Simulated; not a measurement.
```
! title: The energy per atom of LiHF2 (R-3m)
! method: plane-wave PAW DFT, PBEsol; relaxation of a reference phase for chemical potentials; PAW set soft_1
! program: unnamed code
! settings: cutoff 420 eV, 11×11×11 k-mesh, smearing width 0.01 eV, PAW set soft 1
! cost: 1 run, 4.7 s in all on 8 threads of Arm Neoverse V1, shared host (the runs of this entry)
! formation energy from Li (bcc), H (H2 molecule) and F (F2 molecule): -2.364 eV/atom
! volume per atom, start and end: 8.14 and 8.48 Å³
! cell vectors at the end, lengths: 4.707, 4.707, 4.707 Å
CELL_PARAMETERS angstrom
1.49512 0.86321 4.37943
-1.49512 0.86321 4.37943
0.00000 -1.72641 4.37943
ATOMIC_POSITIONS crystal
Li 0.00000 0.00000 0.00000
H 0.50000 0.50000 0.50000
F 0.41311 0.41311 0.41311
F 0.58689 0.58689 0.58689
```

[Logs are printed without paths, hosts, clocks, repeated set-up lines and the standing remarks that a program may print on its own settings, such as how far it seeks lower states.]

[Hosts, paths, dates, database ids (printed as entryN), source tags and the programs' standing remarks are cut or masked in the printed files.]
